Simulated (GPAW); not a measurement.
## YOF (P4/nmm): changed settings of a GW run in GPAW

What do changed inputs do to GW on YOF (P4/nmm)?

Calculated with GPAW 26.7.0; LDA and many-body steps on it, plane waves.

### Step 1. Starting point

It takes space group P4/nmm (No. 129, tetragonal). Conventional cell: a = 3.832 Å, b = 3.832 Å, c = 5.447 Å, α = 90.00°, β = 90.00°, γ = 90.00°. Y has 4 O at 2.24 Å and 4 F at 2.48 Å nearest. Nearest to O lie 4 Y at 2.24 Å. Nearest to F lie 4 Y at 2.48 Å. Farther neighbours and most contacts between anions are not listed.

Coordinates:

```
Y O F
1.0
     3.83227    0.00000    0.00000
     0.00000    3.83227    0.00000
     0.00000    0.00000    5.44666
Y O F
2 2 2
Direct
  0.50000 0.00000 0.71148
  0.00000 0.50000 0.28852
  0.00000 0.00000 0.50000
  0.50000 0.50000 0.50000
  0.50000 0.50000 0.00000
  0.00000 0.00000 0.00000
```

The cell and positions are those that the Materials Project relaxed with its own functionals (PBE, PBE+U or r2SCAN), kept fixed.

### Step 2. Base

This step: GPAW 26.7.0; G0W0 on LDA, plane waves, PAW.

G0W0 replaces the xc potential by the self-energy, built once from these orbitals. Only a window of levels is corrected, while the sums run over the empty bands that the input names.

File run.py:

```python
import json
import numpy as np
from gpaw.mpi import world
from gpaw.response.g0w0 import G0W0

gw = G0W0('full.gpw',
    filename='gw',
    kpts=[0, 5],
    bands=(22, 26),
    ecut=39,
    nbands=44,
    integrate_gamma='WS',
    ppa=True)
gw.calculate()
res = {mode: {k: v for k, v in r.items() if k != 'sigma_eskwn'}
       for mode, r in gw.all_results.items()}

if world.rank == 0:
    with open('result.json', 'w') as f:
        json.dump(res, f, default=lambda x: x.tolist())
```

Command:

```bash
$ mpirun -n 4 gpaw python run.py
```

Numbers of over 12 decimals in the logs are rounded to 6 here.

Log:

```text
Using integrator: PointIntegrator
FrequencyGridDescriptor(from 0.000+0.000j to 0.000+27.211j eV, 2 points)
Nonperiodic BCs:  [False False False]
Using integrator: PointIntegrator
FrequencyGridDescriptor(from 0.000+0.000j to 0.000+27.211j eV, 2 points)
Nonperiodic BCs:  [False False False]
  ___  _ _ _
 |   || | | |
 | | || | | |
 |__ ||_____|
 |___|

BZ k-points: Symmetries present (total): 8

  [... matrices ...]
32 k-points: 4 x 4 x 2 Monkhorst-Pack grid + [1/8,1/8,1/4]
12 k-points in the irreducible part of the Brillouin zone
       k-points in crystal coordinates                weights
   0:     0.00000000    0.00000000    0.00000000          1/32
   1:     0.00000000    0.00000000    0.50000000          1/32
   2:     0.25000000    0.00000000    0.00000000          4/32
   3:     0.25000000    0.00000000    0.50000000          4/32
   4:     0.25000000    0.25000000    0.00000000          4/32
   5:     0.25000000    0.25000000    0.50000000          4/32
   6:     0.50000000    0.00000000    0.00000000          2/32
   7:     0.50000000    0.00000000    0.50000000          2/32
   8:     0.50000000    0.25000000    0.00000000          4/32
   9:     0.50000000    0.25000000    0.50000000          4/32
          ...
  11:     0.50000000    0.50000000    0.50000000          1/32

Distributing spins, k-points and bands (1 x 2 x 4) over 4 processes
Number of blocks: 1

Quasi particle states:
k-points (IBZ indices): [0, 5]
Band range: (22, 26)
  [... matrices ...]
Computational parameters:
Plane wave cut-off: 39 eV
Number of bands: 44
Coulomb cutoff: None
Broadening: 0.1 eV

fxc modes: GW
Kernel: RPA
Using Godby-Needs plasmon-pole approximation:
  Fitting energy: i*E0, E0 = 1.000 Hartree
Summing all q:

Calculating screened Coulomb potential
No Coulomb truncation
FrequencyGridDescriptor(from 0.000+0.000j to 0.000+27.211j eV, 2 points)
Removing empty qpoint cache files...

Calculating chi0 body with:
    Ground state adapter containing:
    Number of spins: 1
    Number of kpoints: 32
    Number of irreducible kpoints: 12
    Number of completely occupied states: 24
    Number of partially occupied states: 24
    Occupied states memory: 6.75 M / cpu

    Linear response parametrization:
    q_c: [0.0, 0.0, 0.0]
    Number of frequency points: 2
    Planewave cutoff: 39.0
    Number of bands: 44
    Number of planewaves: 37
    Broadening (eta): 1e-06
    comm.size: 4
    kncomm.size: 4
    blockcomm.size: 1

    Memory estimate of potentially large arrays:
        chi0_wGG: 0.041779 M / cpu
Integrating chi0 body.

Symmetries of q_c:
    Direct symmetries (Uq -> q): 8
    Indirect symmetries (TUq -> q): 8
In total 16 allowed symmetries.

  [... matrices ...]
12 groups of equivalent kpoints. 62.5% reduction.

Integral kind: response function
Integrating chi0 head and wings.

Symmetries of q_c:
    Direct symmetries (Uq -> q): 8
    Indirect symmetries (TUq -> q): 8
In total 16 allowed symmetries.

  [... matrices ...]
12 groups of equivalent kpoints. 62.5% reduction.

Integral kind: response function wings

Calculating chi0 body with:
    Ground state adapter containing:
    Number of spins: 1
    Number of kpoints: 32
    Number of irreducible kpoints: 12
    Number of completely occupied states: 24
    Number of partially occupied states: 24
    Occupied states memory: 6.75 M / cpu

    Linear response parametrization:
[... the further q-points ...]

Results:
f:      Occupation numbers
eps:     KS-eigenvalues [eV]
vxc:     KS vxc [eV]
exx:     Exact exchange [eV]
sigma:   Self-energies [eV]
dsigma:  Self-energy derivatives
Z:       Renormalization factors
qp:      QP-energies [eV]

k-point 0 (0): (0.000, 0.000, 0.000)                GW
band       f     eps     vxc     exx   sigma  dsigma       Z      qp
                                                                   GW
  22   1.000   4.620 -20.554 -25.465   4.590  -0.268   0.788   4.367
  23   1.000   4.620 -20.554 -25.465   4.590  -0.268   0.788   4.367
  24   0.000   9.675 -11.943  -6.816  -2.893  -0.150   0.870  11.618
  25   0.000  10.406 -14.946  -9.221  -2.645  -0.175   0.851  13.027

k-point 1 (5): (0.250, 0.250, 0.500)                GW
band       f     eps     vxc     exx   sigma  dsigma       Z      qp
                                                                   GW
  22   1.000   3.433 -20.317 -25.702   4.809  -0.276   0.783   2.981
  23   1.000   4.876 -21.121 -26.070   4.644  -0.267   0.789   4.635
  24   0.000  10.257 -14.142  -8.301  -2.773  -0.163   0.860  12.896
  25   0.000  10.914 -15.553  -9.274  -2.862  -0.173   0.853  13.828
```

Run time: 20 s. Hardware: 4 MPI ranks of Arm Neoverse V1, shared host; peak memory 1.6 GiB; 79 s of CPU time.

Numbers from this step:

```
G0W0 gap on the points computed              : 6.984 eV
least direct G0W0 gap on the computed points : 7.251 eV
Z at the valence top                         : 0.7893
Z at the conduction bottom                   : 0.8698
starting gap on the mesh                     : 4.799 eV
k of the valence top                         : 0.25, 0.25, 0.5
k of the conduction bottom                   : 0, 0, 0
```

The gap on the mesh goes from 4.80 eV to 6.98 eV, a correction of +2.18 eV.

### Step 3. Treatment of q = 0

Edit run.py of step 2 so:

```diff
@@ -9,5 +9,5 @@
     bands=(22, 26),
-    ecut=39,
-    nbands=44,
-    integrate_gamma='WS',
+    ecut=52,
+    nbands=68,
+    integrate_gamma='1BZ',
     ppa=True)
```

Command:

```bash
$ mpirun -n 4 gpaw python run.py
```

Log:

```text
Using integrator: PointIntegrator
FrequencyGridDescriptor(from 0.000+0.000j to 0.000+27.211j eV, 2 points)
Nonperiodic BCs:  [False False False]
Using integrator: PointIntegrator
FrequencyGridDescriptor(from 0.000+0.000j to 0.000+27.211j eV, 2 points)
Nonperiodic BCs:  [False False False]
  ___  _ _ _
 |   || | | |
 | | || | | |
 |__ ||_____|
 |___|

BZ k-points: Symmetries present (total): 8

  [... matrices ...]
32 k-points: 4 x 4 x 2 Monkhorst-Pack grid + [1/8,1/8,1/4]
12 k-points in the irreducible part of the Brillouin zone
       k-points in crystal coordinates                weights
   0:     0.00000000    0.00000000    0.00000000          1/32
   1:     0.00000000    0.00000000    0.50000000          1/32
   2:     0.25000000    0.00000000    0.00000000          4/32
[...]
9:     0.50000000    0.25000000    0.50000000          4/32
          ...
  11:     0.50000000    0.50000000    0.50000000          1/32

Distributing spins, k-points and bands (1 x 2 x 4) over 4 processes
Number of blocks: 1

Quasi particle states:
k-points (IBZ indices): [0, 5]
Band range: (22, 26)
  [... matrices ...]
Computational parameters:
Plane wave cut-off: 52 eV
Number of bands: 68
Coulomb cutoff: None
Broadening: 0.1 eV

fxc modes: GW
Kernel: RPA
Using Godby-Needs plasmon-pole approximation:
  Fitting energy: i*E0, E0 = 1.000 Hartree
Summing all q:

Calculating screened Coulomb potential
No Coulomb truncation
FrequencyGridDescriptor(from 0.000+0.000j to 0.000+27.211j eV, 2 points)
Removing empty qpoint cache files...

Calculating chi0 body with:
    Ground state adapter containing:
    Number of spins: 1
    Number of kpoints: 32
    Number of irreducible kpoints: 12
    Number of completely occupied states: 24
    Number of partially occupied states: 24
[...]
Number of frequency points: 2
    Planewave cutoff: 52.0
    Number of bands: 68
    Number of planewaves: 67
    Broadening (eta): 1e-06
    comm.size: 4
    kncomm.size: 4
    blockcomm.size: 1

    Memory estimate of potentially large arrays:
        chi0_wGG: 0.136993 M / cpu
Integrating chi0 body.

Symmetries of q_c:
    Direct symmetries (Uq -> q): 8
    Indirect symmetries (TUq -> q): 8
In total 16 allowed symmetries.

  [... matrices ...]
12 groups of equivalent kpoints. 62.5% reduction.

Integral kind: response function
Integrating chi0 head and wings.

Symmetries of q_c:
    Direct symmetries (Uq -> q): 8
    Indirect symmetries (TUq -> q): 8
In total 16 allowed symmetries.

  [... matrices ...]
12 groups of equivalent kpoints. 62.5% reduction.

Integral kind: response function wings

Calculating chi0 body with:
    Ground state adapter containing:
    Number of spins: 1
    Number of kpoints: 32
    Number of irreducible kpoints: 12
    Number of completely occupied states: 24
    Number of partially occupied states: 24
    Occupied states memory: 6.75 M / cpu

    Linear response parametrization:
[... the further q-points ...]

Results:
f:      Occupation numbers
eps:     KS-eigenvalues [eV]
vxc:     KS vxc [eV]
exx:     Exact exchange [eV]
sigma:   Self-energies [eV]
dsigma:  Self-energy derivatives
Z:       Renormalization factors
qp:      QP-energies [eV]

k-point 0 (0): (0.000, 0.000, 0.000)                GW
band       f     eps     vxc     exx   sigma  dsigma       Z      qp
                                                                   GW
  22   1.000   4.620 -20.554 -25.465   4.689  -0.251   0.800   4.443
  23   1.000   4.620 -20.554 -25.465   4.687  -0.250   0.800   4.442
  24   0.000   9.675 -11.943  -6.816  -3.435  -0.155   0.866  11.139
[...]
k-point 1 (5): (0.250, 0.250, 0.500)                GW
band       f     eps     vxc     exx   sigma  dsigma       Z      qp
                                                                   GW
[...]
24   0.000  10.257 -14.142  -8.301  -3.316  -0.170   0.855  12.416
  25   0.000  10.914 -15.553  -9.274  -3.422  -0.181   0.847  13.334
```

It took 4.9 min on 4 MPI ranks; peak memory 1.4 GiB; 20 min of CPU time.

Numbers from this step:

```
G0W0 gap on the points computed              : 6.415 eV
least direct G0W0 gap on the computed points : 6.696 eV
Z at the valence top                         : 0.7994
Z at the conduction bottom                   : 0.8657
starting gap on the mesh                     : 4.799 eV
k of the valence top                         : 0.25, 0.25, 0.5
k of the conduction bottom                   : 0, 0, 0
```

Against G0W0 in GPAW (4×4×2 mesh, 44 bands, screening to 39 eV, Godby-Needs plasmon pole), the gap moves by −0.568 eV.

### Step 4. Unknown kernel

This step: G0W0 with a vertex from the B3LYP kernel on LDA, plane waves, PAW.

Edit run.py of step 3 so:

```diff
@@ -11,4 +11,5 @@
     nbands=68,
-    integrate_gamma='1BZ',
-    ppa=True)
+    integrate_gamma='WS',
+    ppa=True,
+    xc='B3LYP')
 gw.calculate()
```

Command:

```bash
$ mpirun -n 4 gpaw python run.py
```

Log:

```text
Using integrator: PointIntegrator
FrequencyGridDescriptor(from 0.000+0.000j to 0.000+27.211j eV, 2 points)
Nonperiodic BCs:  [False False False]
Using integrator: PointIntegrator
FrequencyGridDescriptor(from 0.000+0.000j to 0.000+27.211j eV, 2 points)
Nonperiodic BCs:  [False False False]

--- the script ended with ---
AttributeError: 'XCFlags' object has no attribute 'xc'
```

Elapsed: 12 s, on 4 MPI ranks; peak memory 0.59 GiB.

The run stopped with an error after 12 s.

The program's words: AttributeError: 'XCFlags' object has no attribute 'xc'

The fault put into this input: unknown kernel.

### Step 5. The runs together

Times are wall times on 4 MPI ranks of Arm Neoverse V1, shared host, good to a factor of about two.

```csv
run,mesh,bands,screening cutoff (eV),DFT gap (eV),gap on the mesh (eV),direct (eV),time
base,4×4×2,44,39,4.799,6.984,7.251,20 s
treatment of q = 0,4×4×2,68,52,4.799,6.415,6.696,4.9 min
```

### Step 6. Results

| Quantity | Value |
| --- | --- |
| base | 6.984 eV |
| treatment of q = 0 | 6.415 eV |
| known limits | not at the basis limit; no spin-orbit coupling; coarse k mesh |

Treatment of q = 0: −0.568 eV against base (keys changed: ecut_chi, nbands and integrate_gamma; the shift is their joint effect). Bands and cutoff are finite, so the gap is not at the basis limit. The miss can reach some tenths of an eV and take either sign; the mesh is an error of its own. These stock PAW sets were not made for GW. In the G0W0 runs levels were corrected at 2 k points alone, so a gap called «on the mesh» is the least over those, and an edge elsewhere would be missed. The 4×4×2 mesh is coarse for this cell, which bears on the long-range parts of exchange and screening. The many-body steps are scalar-relativistic: spin-orbit coupling is not in them.

[Paths, hosts, dates, memory and timing lines, banners, echoed tables and standing remarks are left out of the program output.]

[Logs are printed without paths, hosts, clocks, repeated set-up lines and the standing remarks that a program may print on its own settings, such as how far it seeks lower states.]

[Runs of the session that timed out or met a known fault of the program may be left out.]

[Hosts, paths, dates, database ids (printed as entryN), source tags and the programs' standing remarks are cut or masked in the printed files.]
